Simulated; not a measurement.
# SnS2 (model structure): what the settings do to the optical spectrum

Settings are changed, step by step, from a base run on SnS2 (model structure). The structure is a model built here, which may or may not match a known phase.

Main program and level: unnamed code; DFT, PBE, plane-wave PAW, default files, scalar-relativistic, independent-particle optical response without local fields.

### 1. The structure

The cell holds 3 atoms: 1 Sn and 2 S. Its edges and angles: a = 3.250 Å, b = 3.250 Å, c = 29.124 Å, α = 90.0°, β = 90.0°, γ = 60.0°. All Ti replaced by Sn in a single layer of TiS2. Vacuum lies along c. The height across the vacuum is the one that the program set for its solve, not the one typed.

### 2. Relaxation

The structure was built or cut out here, so it is relaxed before any spectrum is computed.

This step: DFT, PBE, plane-wave PAW, default files, scalar-relativistic, relaxation.

Contents of input.yaml:

```yaml
crystal:
  lattice:
    - [3.24957905, 0.0, 0.0]
    - [1.62491352, 2.81414642, 0.0]
    - [0.0, 0.0, 18.80506101]
  atoms:
    - { symbol: Sn, position: [0.0, 0.0, 0.5000806] }
    - { symbol: S, position: [0.33278501, 0.33278501, 0.57077285] }
    - { symbol: S, position: [0.66604039, 0.66604039, 0.42922715] }
  periodic: [true, true, false]
kpoints:
  mp_grid: { grid: [9, 9, 1] }
scf:
  occupations: { method: fermi_dirac, width: 0.05 }
hamiltonian:
  xc: pbe
  pseudopotentials: { kind: paw }
output:
  forces: true
  stress: true
relax:
  f_tol: 0.02
  max_steps: 50
  cell: {}
```

Run with:

```sh
$ dft run input.yaml --threads 4 --pin off --max-ram 8192MiB --backend cpu --events-out ev --progress --plain --runs-dir out
```

Numbers of over 12 decimals in the logs are rounded to 6 here.

Output:

```text
[...]
F+E_penalty+E_count = -7829.47773471 eV   max|allowed force component| = 1.929e-2 eV/Å   (the final SCF, on the basis selected at the relaxed cell)
  cell:  # Å, volume = 345.6637 Å³
    - [3.702026, -8.020814376179327e-5, 0]
    - [1.851085, 3.206007, 0]
    - [0, 0, 29.123551]
  atoms:
    - { symbol: Sn, position: [-0.000391116, -0.000391116, 0.322867] }
    - { symbol: S, position: [0.332941, 0.332941, 0.373558] }
    - { symbol: S, position: [0.666276, 0.666276, 0.272177] }
[key lines of the parts left out:]
SCF converged after 7 iterations
Free energy (F): -7829.477735 eV
Fermi energy:    -6.004321 eV
P = ½ c Tr σ = 0.0163 N/m
```

The job ended after 18 s (4 threads of Intel Xeon 6975P-C (Granite Rapids), shared host; peak memory 0.63 GiB; 67 s of CPU time).

With the open boundary the program solves in a cell lengthened to 29.1 Å along the normal; volumes below are of that cell.

Relaxation path:

```tsv
step	energy less that of the first step (eV)	largest force component (eV/Å)	volume (Å³)
1	0.0000	6.0839	266.33
2	-2.0260	1.2493	278.77
3	-2.6985	0.6730	306.31
4	-2.9567	0.1693	332.90
5	-2.9781	0.0312	342.55
6	-2.9786	0.0027	344.67
7*	-2.9905	0.0099	344.67
8	-2.9905	0.0194	345.66
9*	-2.9906	0.0193	345.66
```

Relaxation steps marked * repeat the geometry before them on a plane-wave basis chosen anew for their cell, so energy and pressure can jump there.

Forces are held to the 2 operations that the run works with; a distortion that breaks them can't arise in this run.

```tsv
cell as run	before	after	change
a (Å)	3.250	3.702	+13.9 %
b (Å)	3.250	3.702	+13.9 %
```

The atoms that moved most (Å, along periodic axes as changes of fractional coordinates times the final cell, across vacuum about the mean position):

```tsv
atom	dx	dy	dz	length
S2	0.001	0.000	0.146	0.146
S3	0.001	0.001	-0.145	0.145
```

The relaxed structure:

```xyz
3
Lattice="3.7020 -0.0001 0.0000 1.8511 3.2060 0.0000 0.0000 0.0000 29.1236" Properties=species:S:1:pos:R:3
Sn   -0.0022   -0.0013    9.4030
S     1.8489    1.0674   10.8793
S     3.6999    2.1360    7.9268
```

The relaxation ends with a largest force component of 0.019 eV/Å.

### 3. Spectrum

The spectrum is a sum over vertical transitions between filled and empty bands at the fixed density, so many empty bands are needed.

This step: DFT, PBE, plane-wave PAW, default files, scalar-relativistic, independent-particle optical response without local fields.

Contents of input.yaml:

```yaml
crystal:
  lattice:
    - [3.7020261613, -8.02081e-05, 0.0]
    - [1.8510848793, 3.2060072481, 0.0]
    - [0.0, 0.0, 17.95]
  atoms:
    - { symbol: Sn, position: [-0.0003911158, -0.0003911158, 0.4999997826] }
    - { symbol: S, position: [0.3329409938, 0.3329409938, 0.5822444029] }
    - { symbol: S, position: [0.6662755221, 0.6662755221, 0.4177555971] }
kpoints:
  mp_grid: { grid: [8, 8, 1] }
scf:
  occupations: { method: fixed }
hamiltonian:
  xc: pbe
  pseudopotentials: { kind: paw }
output:
  optics:
    e_range: [0, 10]
    de: 0.05
    sigma: 0.1
    nscf_kmesh: { grid: [15, 15, 1] }
    bands: { spectra_wanted_up_to: 10 }
```

Output:

```text
[...]
Crystal: 3 atoms, lattice volume = 213.046 Å³
Basis set: ecut = 420 eV, 4175 PW (Γ)
Bands: 17, of which v1, the nominal top of the filled ones, is band 13 counted from 1 (12 counted from 0)
[...]
k-points: 10 of 64
[...]
SCF 1 converged in 9 iterations: F = -7829.477344 eV  dr2 = 3.68e-12
[...]
SCF converged after 9 iterations
Free energy (F): -7829.477344 eV
[...]
Fermi energy:    -2.642073 eV
[...]
(head of the table of spectra)
# eps_inf(xx yy zz) = 3.569522 3.569522 2.873724
# eps_inf_bands = all
# eps_inf_summed_bands(xx yy zz) = 3.529528 3.529528 2.832846
# eps_inf_completed(xx yy zz) = 3.569522 3.569522 2.873724
# k_sum = mesh_cells
# eps2_relative_error = 0.0007
# eps_inf_relative_error = 0.0040
# f_sum_n_eff(xx yy zz) = 14.518176 14.518176 14.456093 of n_electrons = 26.000000
# f_sum_n_eff_momentum_only(xx yy zz) = 16.040884 16.040884 15.979080
# n_bands = 34
# n_bands_set_by = photon_energy
# valid_up_to_ev = 14.126107
# evaluated_top_ev = 37.150000
# all_electron_strengths = true
# band_completion = completed
# lanczos_steps = 9
# wanted_up_to_ev = 10.000000
# change_inside_cells = 0.0006 (estimated)
```

Run time: 7.5 s. Hardware: 4 threads; peak memory 0.88 GiB.

Read-outs, printed or worked out from the files:

```
static polarisability along x                         : 3.670 Å
onset (0.5 % absorbance, or the direct gap if higher) : 2.080 eV
strongest absorbance peak                             : 5.095 eV
peak absorbance                                       : 25.62 %
least direct gap on the mesh                          : 1.827 eV
bands summed                                          : 34
spectra valid up to                                   : 14.13 eV
program's estimate of the k-sum error in Im epsilon   : 0.07 %
electrons in the f-sum                                : 14.52
```

The absorbance of the free sheet, E ∥ x or y has structure finer than the step of the table below, so its rows give means over 0.25 eV, whole bins alone (the curve runs from 0 to 10 eV). Peaks (eV: height): 3.950: 22.1, 5.100: 25.6, 6.450: 17.2, 8.900: 14.0.

Absorbance of the free sheet, E ∥ x or y against photon energy; means over each step:

```tsv
photon energy (eV)	absorbance of the free sheet, E ∥ x or y (%)
1.50	3.0e-5
1.75	0.0306
2.00	0.335
2.25	0.773
2.50	1.24
2.75	2.59
3.00	4.51
3.25	5.27
3.50	4.60
3.75	11.3
4.00	19.8
4.25	12.9
4.50	11.8
4.75	12.8
5.00	20.2
5.25	20.4
5.50	17.3
5.75	15.7
6.00	13.0
6.25	13.4
6.50	16.7
6.75	15.4
7.00	14.1
7.25	8.70
7.50	7.18
7.75	5.94
8.00	5.68
8.25	6.56
8.50	8.16
8.75	11.6
9.00	12.6
9.25	10.4
9.50	8.86
9.75	8.63
```

### 4. Sum at the mesh points, 14×14×1

How good is the plain sum over mesh points?

Edit input.yaml of step 3 so:

```diff
@@ -21,3 +21,4 @@
     sigma: 0.1
-    nscf_kmesh: { grid: [15, 15, 1] }
+    nscf_kmesh: { grid: [14, 14, 1] }
+    kdotp_interpolation: "off"
     bands: { spectra_wanted_up_to: 10 }
```

Output:

```text
[...]
Crystal: 3 atoms, lattice volume = 213.046 Å³
Basis set: ecut = 420 eV, 4175 PW (Γ)
Bands: 17, of which v1, the nominal top of the filled ones, is band 13 counted from 1 (12 counted from 0)
[...]
k-points: 10 of 64
[...]
SCF 1 converged in 9 iterations: F = -7829.477344 eV  dr2 = 3.68e-12
[...]
SCF converged after 9 iterations
Free energy (F): -7829.477344 eV
[...]
Fermi energy:    -2.642073 eV
[...]
(head of the table of spectra)
# eps_inf(xx yy zz) = 3.570403 3.570403 2.873788
# eps_inf_bands = all
# eps_inf_summed_bands(xx yy zz) = 3.530314 3.530314 2.832908
# eps_inf_completed(xx yy zz) = 3.570403 3.570403 2.873788
# k_sum = mesh_points (output.optics.kdotp_interpolation: off)
# eps_inf_relative_error = 0.0018
# f_sum_n_eff(xx yy zz) = 14.515840 14.515840 14.456267 of n_electrons = 26.000000
# f_sum_n_eff_momentum_only(xx yy zz) = 16.034323 16.034323 15.974706
# n_bands = 34
# n_bands_set_by = photon_energy
# valid_up_to_ev = 14.125499
# evaluated_top_ev = 37.050000
# all_electron_strengths = true
# band_completion = completed
# lanczos_steps = 10
# wanted_up_to_ev = 10.000000
```

It took 4.2 s on 4 threads; peak memory 0.55 GiB; 14 s of CPU time.

Numbers from this step:

- static polarisability along x: 3.672 Å
- least direct gap on the mesh: 1.811 eV

The sum runs over mesh points 0.14 Å⁻¹ apart with no interpolation, so peaks are partly noise of the mesh and static values carry its error.

The absorbance of the free sheet has structure finer than the step of the table below, so its rows give means over 0.25 eV, whole bins alone (the curve runs from 0 to 10 eV). Peaks (eV: height): base run 3.950: 22.1, 5.100: 25.6, 6.450: 17.2, 8.900: 14.0; sum at the mesh points, 14×14×1 4.150: 19.9, 4.600: 14.2, 5.050: 28.9, 5.350: 25.2, 6.300: 21.2, 7.000: 16.1, 8.800: 14.0.

The runs together. Table of absorbance of the free sheet by photon energy; means over each step:

```tsv
photon energy (eV)	base run (%)	sum at the mesh points, 14×14×1 (%)
1.50	3.0e-5	0
1.75	0.0306	0.0418
2.00	0.335	0.361
2.25	0.773	0.686
2.50	1.24	1.27
2.75	2.59	3.13
3.00	4.51	3.11
3.25	5.27	6.29
3.50	4.60	4.38
3.75	11.3	12.1
4.00	19.8	18.2
4.25	12.9	14.5
4.50	11.8	11.6
4.75	12.8	11.6
5.00	20.2	20.8
5.25	20.4	19.8
5.50	17.3	18.9
5.75	15.7	13.0
6.00	13.0	11.2
6.25	13.4	17.0
6.50	16.7	15.4
6.75	15.4	15.1
7.00	14.1	13.9
7.25	8.70	8.62
7.50	7.18	7.06
7.75	5.94	6.48
8.00	5.68	5.36
8.25	6.56	6.79
8.50	8.16	7.32
8.75	11.6	12.4
9.00	12.6	12.8
9.25	10.4	10.2
9.50	8.86	7.28
9.75	8.63	10.8
```

The static polarisability stays at 3.67 Å and the least direct gap goes from 1.83 to 1.81 eV, in 56 % of the base run's time.

### 5. Results

```yaml
static_polarisability_along_x: 3.67 Å
onset_0p5_absorbance_or_the_direct_gap_if_higher: 2.08 eV
strongest_absorbance_peak: 5.10 eV
peak_absorbance: 25.6 %
```

In words: The static polarisability changes by under 1 % in “sum at the mesh points, 14×14×1”. In the base run the highest peak of the absorbance is 25.6 % of normally incident light, at 5.10 eV (E ∥ x, up to 10 eV). Excitons and phonon-assisted transitions are missing, and so are local fields; PBE gaps are as a rule too small, which pulls the onset down and the polarisability up. In the base run ε includes the program's bounded estimate of what the bands above those summed add. Spin-orbit coupling is left out although heavy atoms are present. In the base run the cell is 17.9 Å high, and the in-plane polarisability is (ε − 1) times that height over 4π; a run in another cell uses its own height. Besides steps told in other documents, this task had 1 step that the program refused or didn't finish; those not told in a step above aren't shown.

[Logs are printed without paths, hosts, clocks, repeated set-up lines and the standing remarks that a program may print on its own settings, such as how far it seeks lower states.]

[Hosts, paths, dates, database ids (printed as entryN), source tags and the programs' standing remarks are cut or masked in the printed files.]
